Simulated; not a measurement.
**Collinear magnetic orders of Eu2Ge3Au**

Does Eu2Ge3Au prefer parallel or opposed moments?

Main program and level: unnamed code; LDA with U = 6 eV on Eu f; plane-wave spin-polarised DFT, collinear, default PAW files, self-consistent single point.

## (1) Starting point

It takes space group P-6m2 (No. 187, hexagonal). The conventional cell has a = 4.391 Å, b = 4.391 Å, c = 8.724 Å, α = 90.00°, β = 90.00°, γ = 120.00°. Nearest to Eu lie 9 Ge at 3.32 to 3.37 Å and 3 Au at 3.32 Å. Nearest to Ge lie 3 Ge at 2.54 Å and 6 Eu at 3.37 Å. Ge has 3 Au at 2.54 Å and 6 Eu at 3.32 Å nearest. Nearest to Au lie 3 Ge at 2.54 Å and 6 Eu at 3.32 Å. Farther neighbours are not listed.

## (2) Order 1, typed as ferro ++

The first start has every moment pointing the same way.

File input.yaml:

```yaml
crystal:
  lattice:
    - [4.3913709977, 0.0, 0.0]
    - [-2.1956854988, 3.8030388414, 0.0]
    - [0.0, 0.0, 8.724132]
  atoms:
    - { symbol: Eu, position: [0.0, 0.0, 0.24507], spin: 7.0 }
    - { symbol: Eu, position: [0.0, 0.0, 0.75493], spin: 7.0 }
    - { symbol: Ge, position: [0.33333333, 0.66666667, 0.5] }
    - { symbol: Ge, position: [0.66666667, 0.33333333, 0.0] }
    - { symbol: Ge, position: [0.66666667, 0.33333333, 0.5] }
    - { symbol: Au, position: [0.33333333, 0.66666667, 0.0] }
magnetization:
  spin_polarized: true
kpoints:
  mp_grid: { grid: [12, 12, 6] }
hamiltonian:
  xc: lda
  hubbard:
    sites: [{ species: Eu, l: f, u_eff: 6.0 }]
    projectors: ortho-atomic
scf:
  occupations: { method: fermi_dirac, width: 0.15 }
  lower_state_search: "off"
checkpoint:
  write: ground.run
  compress: false
  write_wavefunctions: false
  write_every: 100000
```

Command:

```console
$ dft run input.yaml --threads 4 --pin off --max-ram 8192MiB --backend cpu --events-out ev --progress --plain --runs-dir out
```

Numbers of over 12 decimals in the logs are rounded to 6 here.

The program printed:

```text
band count auto-derived: 67, from the close of a first SCF at 66 (N_el = 95.0; filled up to band 48; 66 by the electrons, moments and atoms)
Engine: dft, aarch64-unknown-linux-gnu
Pseudopotentials: kind: paw
Pseudopotential: Eu, paw, valence charge 17, recommended cutoff 420 eV (normal), Eu.paw
Pseudopotential: Ge, paw, valence charge 14, recommended cutoff 420 eV (normal), Ge.paw
Pseudopotential: Au, paw, valence charge 19, recommended cutoff 420 eV (normal), Au.paw
Functional definition: SPW92
  exchange = slater_x
  correlation = pw_c
Crystal: 6 atoms, lattice volume = 145.698 Å³
Basis set: ecut = 420 eV, 2915 PW (Γ)
Bands: 66, of which v1, the nominal top of the filled ones, is band 48 counted from 1 (47 counted from 0)
Symmetry: 12 space group operations
Space group: P-6m2 (ITA 187), of the structure as read, at distance tolerance 5.3e-5 Å
Magnetic group: BNS 187.209 (UNI 1439), of the structure as read, at distance tolerance 5.3e-5 Å
k-points: 76 of 864 (time reversal used)
Non-local potential: Eu, projectors of the file, l = 0: 3, l = 1: 2, l = 2: 2, l = 3: 3
Non-local potential: Ge, projectors of the file, l = 0: 2, l = 1: 2, l = 2: 3, l = 3: 1
Non-local potential: Au, projectors of the file, l = 0: 3, l = 1: 2, l = 2: 2, l = 3: 1
PAW form: soft (Blöchl's): semilocal exchange-correlation on the pseudo side does not see the compensation charge
PAW frozen core: Eu, regenerated for the run's functional, and the local potential with it (the file was generated under x = pbe(κ = 0.804, μ = 0.219515), c = pbe(β = 0.066725))
PAW frozen core: Ge, regenerated for the run's functional, and the local potential with it (the file was generated under x = pbe(κ = 0.804, μ = 0.219515), c = pbe(β = 0.066725))
PAW frozen core: Au, regenerated for the run's functional, and the local potential with it (the file was generated under x = pbe(κ = 0.804, μ = 0.219515), c = pbe(β = 0.066725))
PAW one-centre angular grid: Eu, 590 points (default); XC on 64 Gauss nodes
PAW one-centre angular grid: Ge, 590 points (default); XC on 64 Gauss nodes
PAW one-centre angular grid: Au, 590 points (default); XC on 64 Gauss nodes
Initial density: superposition of atomic densities (chi_scale 0.1, normalization cell, long waves kept (reshape's long-wave potential 0.51 eV rms))
Starting moments: Σ|m| = 14 μB on 2 of 6 sites
Initial wavefunctions: pseudopotential atomic-orbital guess
Functional: x = slater, c = lda
SCF iter   1: F=—  HF=-42654.664100 eV  |F-HF|=—  |Δ(HF+E_count)|=         —  Δρ=2.63e-1 (↑2.63e-1 ↓1.96e-1)  dr2=1.44e2  dr2_m=6.07e1  M=15.095 μB ∫|m|=15.312 μB  β_m=1.00  ethr=3.10e-3  ⟨swp⟩=5.8  Hψ=32734  notcnv=0
preconditioner: auto → Kerker (q_TF=auto, 2.541 Å⁻¹)  [metal: Δε(μ)=0.009 eV  Ē_g=17.235 eV  σ=0.150 eV  W_gap=0.02  n_scr=36 (ndim 8)  ℏωp=28.0 eV  f_vac=0.000  D(μ)=4.71/eV (n_scr^D=36)]
spin=Collinear: Kerker preconditioning applied to the charge; magnetization (m = ρ↑ − ρ↓) channel mixes plain (no charge-response kernel on spin).
SCF iter   2: F=—  HF=-42630.814093 eV  |F-HF|=—  |Δ(HF+E_count)|=    2.39e1  Δρ=5.11e-2 (↑5.11e-2 ↓2.22e-2)  dr2=1.35e1  dr2_m=1.33e0  M=14.499 μB ∫|m|=14.640 μB  β_m=1.00  ethr=3.10e-3  ⟨swp⟩=4.0  Hψ=29307  notcnv=0
SCF iter   3: F=—  HF=-42636.827262 eV  |F-HF|=—  |Δ(HF+E_count)|=    6.01e0  Δρ=2.13e-2 (↑2.13e-2 ↓1.09e-2)  dr2=5.76e0  dr2_m=8.40e-2  M=14.345 μB ∫|m|=14.443 μB  β_m=1.00  ethr=3.10e-3  ⟨swp⟩=3.7  Hψ=19765  notcnv=0  defer=783
SCF iter   4: F=—  HF=-42640.727953 eV  |F-HF|=—  |Δ(HF+E_count)|=    3.90e0  Δρ=2.10e-2 (↑2.10e-2 ↓6.40e-3)  dr2=6.52e-1  dr2_m=1.40e-1  M=14.122 μB ∫|m|=14.206 μB  β_m=0.30  ethr=3.10e-3  ⟨swp⟩=4.5  Hψ=26570  notcnv=0  defer=774
SCF iter   5: F=—  HF=-42644.407759 eV  |F-HF|=—  |Δ(HF+E_count)|=    3.68e0  Δρ=5.48e-3 (↑5.00e-3 ↓5.48e-3)  dr2=3.55e-1  dr2_m=4.88e-3  M=14.251 μB ∫|m|=14.322 μB  β_m=1.00  ethr=6.86e-4  ⟨swp⟩=3.0  Hψ=18445  notcnv=0  defer=802
SCF iter   6: F=—  HF=-42645.656615 eV  |F-HF|=—  |Δ(HF+E_count)|=    1.25e0  Δρ=3.09e-3 (↑3.09e-3 ↓2.59e-3)  dr2=4.88e-2  dr2_m=6.24e-4  M=14.236 μB ∫|m|=14.300 μB  β_m=1.00  ethr=3.74e-4  ⟨swp⟩=2.7  Hψ=19102  notcnv=0  defer=796
SCF iter   7: F=—  HF=-42646.144397 eV  |F-HF|=—  |Δ(HF+E_count)|=   4.88e-1  Δρ=2.28e-3 (↑2.28e-3 ↓1.86e-3)  dr2=4.01e-2  dr2_m=6.53e-4  M=14.216 μB ∫|m|=14.283 μB  β_m=1.00  ethr=5.13e-5  ⟨swp⟩=2.0  Hψ=18013  notcnv=0  defer=791
SCF iter   8: F=—  HF=-42646.334172 eV  |F-HF|=—  |Δ(HF+E_count)|=   1.90e-1  Δρ=2.79e-3 (↑2.79e-3 ↓5.12e-4)  dr2=1.03e-2  dr2_m=2.86e-3  M=14.187 μB ∫|m|=14.257 μB  β_m=0.30  ethr=4.22e-5  ⟨swp⟩=2.5  Hψ=16009  notcnv=0  defer=791
Mixer restart at iter 8: flushing history
spin-set hold released at iteration 8 (site moments contracting): the magnetisation degrees of freedom join the quasi-Newton model from the next iteration; the mixer history was flushed
SCF iter   9: F=—  HF=-42646.421744 eV  |F-HF|=—  |Δ(HF+E_count)|=   8.76e-2  Δρ=6.92e-4 (↑6.92e-4 ↓6.02e-4)  dr2=8.07e-4  dr2_m=3.78e-4  M=14.202 μB ∫|m|=14.270 μB  β_m=0.65  ethr=1.09e-5  ⟨swp⟩=2.0  Hψ=13860  notcnv=0  defer=791
SCF iter  10: F=—  HF=-42646.525099 eV  |F-HF|=—  |Δ(HF+E_count)|=   1.03e-1  Δρ=4.33e-3 (↑4.33e-3 ↓3.52e-4)  dr2=1.99e-2  dr2_m=7.07e-3  M=14.178 μB ∫|m|=14.247 μB  β_m=0.50  ethr=8.50e-7  ⟨swp⟩=3.0  Hψ=22789  notcnv=0  defer=791
SCF iter  11: F=—  HF=-42646.514656 eV  |F-HF|=—  |Δ(HF+E_count)|=   1.04e-2  Δρ=3.09e-4 (↑3.07e-4 ↓3.09e-4)  dr2=5.82e-5  dr2_m=1.20e-4  M=14.204 μB ∫|m|=14.270 μB  β_m=0.75  ethr=8.50e-7  ⟨swp⟩=2.8  Hψ=19011  notcnv=0  defer=791
SCF iter  12: F=—  HF=-42646.514730 eV  |F-HF|=—  |Δ(HF+E_count)|=   7.42e-5  Δρ=1.13e-4 (↑1.13e-4 ↓9.34e-5)  dr2=2.47e-5  dr2_m=1.21e-5  M=14.204 μB ∫|m|=14.270 μB  β_m=0.88  ethr=6.12e-8  ⟨swp⟩=2.0  Hψ=16171  notcnv=0  defer=791
SCF iter  13: F=—  HF=-42646.514731 eV  |F-HF|=—  |Δ(HF+E_count)|=   8.13e-7  Δρ=1.75e-5 (↑1.62e-5 ↓1.75e-5)  dr2=4.90e-6  dr2_m=2.99e-8  M=14.204 μB ∫|m|=14.271 μB  β_m=0.94  ethr=2.60e-8  ⟨swp⟩=2.0  Hψ=11930  notcnv=0  defer=791
SCF iter  14: F=—  HF=-42646.514731 eV  |F-HF|=—  |Δ(HF+E_count)|=   6.55e-8  Δρ=1.00e-5 (↑9.74e-6 ↓1.00e-5)  dr2=1.19e-6  dr2_m=2.15e-9  M=14.204 μB ∫|m|=14.271 μB  β_m=0.73  ethr=5.16e-9  ⟨swp⟩=2.0  Hψ=15746  notcnv=0  defer=791
SCF iter  15: F=-42646.514730 eV  HF=-42646.514730 eV  |F-HF|=2.11e-8  |Δ(HF+E_count)|=   7.80e-7  Δρ=2.02e-6 (↑2.02e-6 ↓1.88e-6)  dr2=4.17e-8  dr2_m=1.50e-9  M=14.205 μB ∫|m|=14.271 μB  ethr=1.05e-10  ⟨swp⟩=11.2  Hψ=50437  notcnv=0
SCF 1, on 66 bands, converged in 15 iterations: F = -42646.514730 eV; the run's SCF on all bands comes behind
  greatest PAW one-centre occupation: 1.003 electrons in one spin orbital (limit 2), on the Au atom at site 5 (counted from 0), in its partial waves of l = 0
The result of the SCF on 66 bands, without forces or a stress, told ahead of the SCF on all bands, whose result is the run's:
SCF converged after 15 iterations
Magnetization: 14.2045 μB (54.6023 up, 40.3977 down)
Absolute magnetization: 14.2702 μB (∫|ρ↑−ρ↓|, with the PAW one-centre terms)
Spin contamination: 0.1881 ħ² per cell (⟨S²⟩ above its minimum at these occupations)
Per-site moments (μB) at R_I (Å): [(6.925948, 1.368057), (6.925948, 1.368057), (-0.00925084, 1.045836), (-0.00131671, 1.045836), (-0.00146166, 1.045836), (-0.00445987, 1.045836)]
Free energy (F): -42646.514730 eV
Harris-Foulkes:  -42646.514730 eV  (|F-HF|=2.11e-8)
Internal energy: -42646.253225 eV  (E = F + TS)
E sigma→0 (E₀):  -42646.383978 eV
Entropy (-TS):   -0.261505 eV (-43.584 meV/atom)
Fermi energy:    11.285862 eV
--- Per-component energies (eV) ---
  E_band       = -727.073226
  E_kinetic    = 1640.539208
  E_local      = -13296.488056  (includes V_loc(G=0)·N_el)
  E_nonlocal   = 2314.335082
  E_hartree    = 5652.593987
  E_xc         = -803.074939
  E_vxc        = -874.541514  (∫ρ·V_xc dr)
  E_hubbard    = 0.404210  (on-site DFT+U / exact-exchange correction)
  E_vhub       = -40.880594  (the Hubbard potential's part of the band-sum identity)
  E_paw        = -27628.292161  (= ΣΔE_a)
  E_vpaw       = -1775.228236  (= ΣTr[D̂ρ^β])
  E_aug_tail   = 0.002034  (compensation charges beyond the density's cutoff)
  E_ewald      = -10534.790065
  E_core_change = 8.517473  (= ΣΔE_core)
  E_smearing   = -0.261505  (= −TS)
  E_closure    = -0.000000  (closes the sum)
  Σ components = -42646.514730   (vs F -42646.514730, Δ=0.00e0)
--- Band table (eV; the first three rows and the last of 152) ---
  k-point 0 ↑: bands = [... 44 lower, 9.6453, 9.6638, 9.6648, 9.6765, 9.6765, 9.7018, 9.8955, 9.8955, ... 14 higher]
  k-point 1 ↑: bands = [... 44 lower, 9.6345, 9.6578, 9.6578, 9.6639, 9.6648, 9.7012, 9.9423, 9.9423, ... 14 higher]
  k-point 2 ↑: bands = [... 44 lower, 9.6134, 9.6515, 9.6515, 9.6641, 9.6646, 9.7018, 9.9701, 10.0192, ... 14 higher]
  k-point 75 ↓: bands = [... 44 lower, 15.3151, 15.4848, 15.8422, 16.0629, 16.2011, 16.3971, 16.6014, 16.9014, ... 14 higher]
Bands: 67, of which v1, the nominal top of the filled ones, is band 48 counted from 1 (47 counted from 0)
Initial density: handed on by an earlier stage of this run
Starting moments: Σ|m| = 14 μB on 2 of 6 sites; this step starts from the density that it was given
iter 1 solved again at ethr=8.25e-8 eV; its pass at ethr=3.10e-3 eV (dr2=7.84e-5 eV) is discarded
SCF iter   1: F=—  HF=-42646.514730 eV  |F-HF|=—  |Δ(HF+E_count)|=         —  Δρ=2.16e-6 (↑2.16e-6 ↓1.89e-6)  dr2=4.44e-8  dr2_m=1.74e-9  M=14.205 μB ∫|m|=14.271 μB  β_m=0.30  ethr=8.25e-8  ⟨swp⟩=4.3  Hψ=71553  notcnv=0
preconditioner: auto → Kerker (q_TF=auto, 2.541 Å⁻¹)  [metal: Δε(μ)=0.011 eV  Ē_g=18.397 eV  σ=0.150 eV  W_gap=0.02  n_scr=36 (ndim 8)  ℏωp=28.0 eV  f_vac=0.000  D(μ)=3.60/eV (n_scr^D=22)]
spin=Collinear: Kerker preconditioning applied to the charge; magnetization (m = ρ↑ − ρ↓) channel mixes plain (no charge-response kernel on spin).
SCF iter   2: F=-42646.514730 eV  HF=-42646.514730 eV  |F-HF|=1.05e-8  |Δ(HF+E_count)|=   5.29e-7  Δρ=1.73e-6 (↑1.73e-6 ↓1.46e-6)  dr2=2.42e-8  dr2_m=9.82e-10  M=14.205 μB ∫|m|=14.271 μB  ethr=4.67e-11  ⟨swp⟩=7.4  Hψ=40323  notcnv=0
SCF 2 converged in 2 iterations: F = -42646.514730 eV  dr2 = 2.42e-8
SCF converged after 17 iterations (15 of them on 66 bands)
Magnetization: 14.2045 μB (54.6023 up, 40.3977 down)
Absolute magnetization: 14.2702 μB (∫|ρ↑−ρ↓|, with the PAW one-centre terms)
Spin contamination: 0.1881 ħ² per cell (⟨S²⟩ above its minimum at these occupations)
Per-site moments (μB) at R_I (Å): [(6.925952, 1.368057), (6.925952, 1.368057), (-0.00925055, 1.045836), (-0.00131623, 1.045836), (-0.00146148, 1.045836), (-0.00445949, 1.045836)]
Free energy (F): -42646.514730 eV
Harris-Foulkes:  -42646.514730 eV  (|F-HF|=1.05e-8)
Internal energy: -42646.253225 eV  (E = F + TS)
E sigma→0 (E₀):  -42646.383978 eV
Entropy (-TS):   -0.261505 eV (-43.584 meV/atom)
Fermi energy:    11.285862 eV
--- Per-component energies (eV) ---
  E_band       = -727.073606
  E_kinetic    = 1640.539345
  E_local      = -13296.490568  (includes V_loc(G=0)·N_el)
  E_nonlocal   = 2314.336242
  E_hartree    = 5652.595881
  E_xc         = -803.074869
  E_vxc        = -874.541426  (∫ρ·V_xc dr)
  E_hubbard    = 0.404192  (on-site DFT+U / exact-exchange correction)
  E_vhub       = -40.880683  (the Hubbard potential's part of the band-sum identity)
  E_paw        = -27628.292890  (= ΣΔE_a)
  E_vpaw       = -1775.229595  (= ΣTr[D̂ρ^β])
  E_aug_tail   = 0.002034  (compensation charges beyond the density's cutoff)
  E_ewald      = -10534.790065
  E_core_change = 8.517473  (= ΣΔE_core)
  E_smearing   = -0.261505  (= −TS)
  E_closure    = -0.000000  (closes the sum)
  Σ components = -42646.514730   (vs F -42646.514730, Δ=0.00e0)
--- Band table (eV; the first three rows and the last of 152) ---
  k-point 0 ↑: bands = [... 44 lower, 9.6453, 9.6637, 9.6648, 9.6764, 9.6764, 9.7017, 9.8955, 9.8955, ... 15 higher]
  k-point 1 ↑: bands = [... 44 lower, 9.6344, 9.6577, 9.6577, 9.6638, 9.6647, 9.7012, 9.9423, 9.9423, ... 15 higher]
  k-point 2 ↑: bands = [... 44 lower, 9.6134, 9.6515, 9.6515, 9.6640, 9.6645, 9.7018, 9.9700, 10.0192, ... 15 higher]
  k-point 75 ↓: bands = [... 44 lower, 15.3151, 15.4848, 15.8422, 16.0629, 16.2011, 16.3971, 16.6014, 16.9014, ... 15 higher]
Occupation matrices written to <dir>
```

Wall time 2.1 min (4 threads of Arm Neoverse V1, shared host); peak memory 1.4 GiB; 7.9 min of CPU time.

In the SCF lines HF is the Harris–Foulkes energy and dr2 the Hartree energy of the density residual, in eV; the loop may stop once dr2 is under the threshold and the program's other checks hold. Hψ counts applications of the Hamiltonian.

Site moment by atom:

| atom | site moment (μB) |
| --- | --- |
| Eu1 | 6.93 |
| Eu2 | 6.93 |
| Ge3 | -0.01 |
| Ge4 | 0.00 |
| Ge5 | 0.00 |
| Au6 | 0.00 |

The run ends ferromagnetic, with moments up to 6.93 μB.

## (3) Start 2: antiferro +−

Now an order with opposed moments, at the same cutoff and smearing.

input.yaml, as its differences from that of step 2:

```diff
@@ -7,3 +7,3 @@
     - { symbol: Eu, position: [0.0, 0.0, 0.24507], spin: 7.0 }
-    - { symbol: Eu, position: [0.0, 0.0, 0.75493], spin: 7.0 }
+    - { symbol: Eu, position: [0.0, 0.0, 0.75493], spin: -7.0 }
     - { symbol: Ge, position: [0.33333333, 0.66666667, 0.5] }
```

The program printed:

```text
[...]
Crystal: 6 atoms, lattice volume = 145.698 Å³
Basis set: ecut = 420 eV, 2915 PW (Γ)
Bands: 66, of which v1, the nominal top of the filled ones, is band 48 counted from 1 (47 counted from 0)
Symmetry: 6 space group operations
[...]
k-points: 100 of 864 (time reversal used)
[...]
Starting moments: Σ|m| = 14 μB on 2 of 6 sites
Starting magnetic order: altermagnet, g-wave, bulk spin-momentum locking; spin-degenerate planes through Γ normal to [0 0 1], [1 -1 0], [1 2 0], [2 1 0] of the run's lattice
[...]
SCF iter   1: F=—  HF=-42654.737299 eV  |F-HF|=—  |Δ(HF+E_count)|=         —  Δρ=2.32e-1 (↑2.32e-1 ↓2.32e-1)  dr2=1.45e2  dr2_m=6.07e1  M=0.000 μB ∫|m|=15.364 μB  β_m=1.00  ethr=3.10e-3  ⟨swp⟩=5.8  Hψ=45037  notcnv=0
[...]
SCF iter  15: F=-42646.520668 eV  HF=-42646.520668 eV  |F-HF|=1.11e-8  |Δ(HF+E_count)|=   7.49e-7  Δρ=2.17e-6 (↑2.17e-6 ↓2.17e-6)  dr2=3.90e-8  dr2_m=1.74e-9  M=0.000 μB ∫|m|=14.266 μB  ethr=1.05e-10  ⟨swp⟩=15.7  Hψ=71485  notcnv=0
SCF 1, on 66 bands, converged in 15 iterations: F = -42646.520668 eV; the run's SCF on all bands comes behind
[...]
SCF converged after 15 iterations
Magnetization: 0.0000 μB (47.5000 up, 47.5000 down)
Absolute magnetization: 14.2675 μB (∫|ρ↑−ρ↓|, with the PAW one-centre terms)
[...]
Per-site moments (μB) at R_I (Å): [(6.927186, 1.368057), (-6.927186, 1.368057), (-1.8336290126560949e-9, 1.045836), (1.268124985197103e-8, 1.045836), (-6.584386112699319e-10, 1.045836), (1.379820305468276e-9, 1.045836)]
Free energy (F): -42646.520668 eV
[...]
Internal energy: -42646.257674 eV  (E = F + TS)
E sigma→0 (E₀):  -42646.389171 eV
Entropy (-TS):   -0.262994 eV (-43.832 meV/atom)
Fermi energy:    11.285230 eV
[...]
--- Band table (eV; the first three rows and the last of 200) ---
  k-point 0 ↑: bands = [... 44 lower, 9.8248, 10.8167, 12.2546, 12.4389, 12.4389, 12.6334, 12.7122, 12.7122, ... 14 higher]
  k-point 1 ↑: bands = [... 44 lower, 9.8392, 10.4320, 12.3993, 12.4395, 12.4395, 12.6357, 12.6357, 12.8612, ... 14 higher]
  k-point 2 ↑: bands = [... 44 lower, 9.8681, 9.8736, 12.3968, 12.3968, 12.4870, 12.5610, 12.5610, 13.3873, ... 14 higher]
  k-point 99 ↓: bands = [... 44 lower, 9.6617, 10.2584, 10.3792, 11.2122, 12.1389, 14.3786, 14.6911, 14.9167, ... 14 higher]
Bands: 67, of which v1, the nominal top of the filled ones, is band 48 counted from 1 (47 counted from 0)
[...]
SCF iter   2: F=-42646.520668 eV  HF=-42646.520668 eV  |F-HF|=5.84e-9  |Δ(HF+E_count)|=  1.53e-10  Δρ=1.94e-6 (↑1.94e-6 ↓1.94e-6)  dr2=2.54e-8  dr2_m=1.28e-9  M=0.000 μB ∫|m|=14.266 μB  ethr=4.59e-11  ⟨swp⟩=10.7  Hψ=63672  notcnv=0
SCF 2 converged in 2 iterations: F = -42646.520668 eV  dr2 = 2.54e-8
SCF converged after 17 iterations (15 of them on 66 bands)
Magnetization: 0.0000 μB (47.5000 up, 47.5000 down)
Absolute magnetization: 14.2675 μB (∫|ρ↑−ρ↓|, with the PAW one-centre terms)
[...]
Per-site moments (μB) at R_I (Å): [(6.927191, 1.368057), (-6.927191, 1.368057), (-7.493035624219383e-10, 1.045836), (-7.213019378124728e-10, 1.045836), (-3.4192863414426893e-10, 1.045836), (2.198034055825716e-9, 1.045836)]
Free energy (F): -42646.520668 eV
[...]
Internal energy: -42646.257674 eV  (E = F + TS)
E sigma→0 (E₀):  -42646.389171 eV
Entropy (-TS):   -0.262994 eV (-43.832 meV/atom)
Fermi energy:    11.285229 eV
[...]
--- Band table (eV; the first three rows and the last of 200) ---
  k-point 0 ↑: bands = [... 44 lower, 9.8248, 10.8167, 12.2545, 12.4389, 12.4389, 12.6334, 12.7122, 12.7122, ... 15 higher]
  k-point 1 ↑: bands = [... 44 lower, 9.8391, 10.4320, 12.3993, 12.4395, 12.4395, 12.6357, 12.6357, 12.8612, ... 15 higher]
  k-point 2 ↑: bands = [... 44 lower, 9.8680, 9.8735, 12.3968, 12.3968, 12.4870, 12.5610, 12.5610, 13.3873, ... 15 higher]
  k-point 99 ↓: bands = [... 44 lower, 9.6616, 10.2584, 10.3792, 11.2122, 12.1388, 14.3786, 14.6911, 14.9167, ... 15 higher]
Occupation matrices written to <dir>
```

The job ended after 2.8 min (4 threads; peak memory 1.8 GiB; 11 min of CPU time).

Site moment by atom:

| atom | site moment (μB) |
| --- | --- |
| Eu1 | 6.93 |
| Eu2 | -6.93 |
| Ge3 | 0.00 |
| Ge4 | 0.00 |
| Ge5 | 0.00 |
| Au6 | 0.00 |

The run ends antiferromagnetic, with moments up to 6.93 μB, 0.990 meV an atom below the first run in free energy.

## (4) Start 3: antiferro q=(0,0,1/2) +−−+

Wavevectors q are in fractions of the reciprocal vectors of the first cell as typed.

The cell is doubled to 12 atoms to hold this order.

input.yaml, the sections that differ from step 3:

```yaml
crystal:
  lattice:
    - [4.3913709977, 0.0, 0.0]
    - [-2.1956854988, 3.8030388414, 0.0]
    - [0.0, 0.0, 17.448264]
  atoms:
    - { symbol: Eu, position: [0.0, 0.0, 0.122535], spin: 7.0 }
    - { symbol: Eu, position: [0.0, 0.0, 0.622535], spin: -7.0 }
    - { symbol: Eu, position: [0.0, 0.0, 0.377465], spin: -7.0 }
    - { symbol: Eu, position: [0.0, 0.0, 0.877465], spin: 7.0 }
    - { symbol: Ge, position: [0.33333333, 0.66666667, 0.25] }
    - { symbol: Ge, position: [0.33333333, 0.66666667, 0.75] }
    - { symbol: Ge, position: [0.66666667, 0.33333333, 0.0] }
    - { symbol: Ge, position: [0.66666667, 0.33333333, 0.5] }
    - { symbol: Ge, position: [0.66666667, 0.33333333, 0.25] }
    - { symbol: Ge, position: [0.66666667, 0.33333333, 0.75] }
    - { symbol: Au, position: [0.33333333, 0.66666667, 0.0] }
    - { symbol: Au, position: [0.33333333, 0.66666667, 0.5] }
kpoints:
  mp_grid: { grid: [12, 12, 3] }
# magnetization, hamiltonian, scf, checkpoint: as in step 3
```

The program printed:

```text
[...]
Crystal: 12 atoms, lattice volume = 291.396 Å³
Basis set: ecut = 420 eV, 5777 PW (Γ)
Bands: 131, of which v1, the nominal top of the filled ones, is band 95 counted from 1 (94 counted from 0)
Symmetry: 12 space group operations
[...]
k-points: 38 of 432 (time reversal used)
[...]
Starting moments: Σ|m| = 28 μB on 4 of 12 sites
[...]
k-point 1 ↑: bands = [... 91 lower, 10.4366, 12.3644, 12.3644, 12.3684, 12.4688, 12.4688, 12.5180, 12.5571, ... 34 higher]
  k-point 2 ↑: bands = [... 91 lower, 10.8058, 11.4241, 11.4962, 12.1077, 12.2283, 12.2940, 12.5102, 12.7530, ... 34 higher]
  k-point 37 ↓: bands = [... 91 lower, 10.1987, 10.2289, 10.3338, 11.3613, 11.6652, 12.1865, 12.6300, 13.9340, ... 34 higher]
Occupation matrices written to <dir>
[key lines of the parts left out:]
SCF converged after 20 iterations (17 of them on 131 bands)
Magnetization: 0.0000 μB (95.0000 up, 95.0000 down)
Free energy (F): -85293.040966 eV
Fermi energy:    11.282456 eV
```

Run time: 2.9 min. Hardware: 4 threads; peak memory 2.6 GiB; 11 min of CPU time.

Site moment by atom:

| atom | site moment (μB) |
| --- | --- |
| Eu1 | 6.93 |
| Eu2 | -6.93 |
| Eu3 | -6.93 |
| Eu4 | 6.93 |
| Ge5 | 0.00 |
| Ge6 | 0.00 |
| Ge7 | 0.00 |
| Ge8 | 0.00 |
| Ge9 | 0.00 |
| Ge10 | 0.00 |
| Au11 | 0.00 |
| Au12 | 0.00 |

The run ends antiferromagnetic, with moments up to 6.93 μB, 0.959 meV an atom below the first run in free energy.

[end of part 1 of 2]

[Logs and program files are shortened in this print: banners, set-up blocks, solver, clock and traceback lines can be left out without a mark of their own.]

[Logs are printed without paths, hosts, clocks, repeated set-up lines and the standing remarks that a program may print on its own settings, such as how far it seeks lower states.]

[Hosts, paths, dates, database ids (printed as entryN), source tags and the programs' standing remarks are cut or masked in the printed files.]

[Where a cell is said to come from a database of computed structures, the database is the Materials Project.]
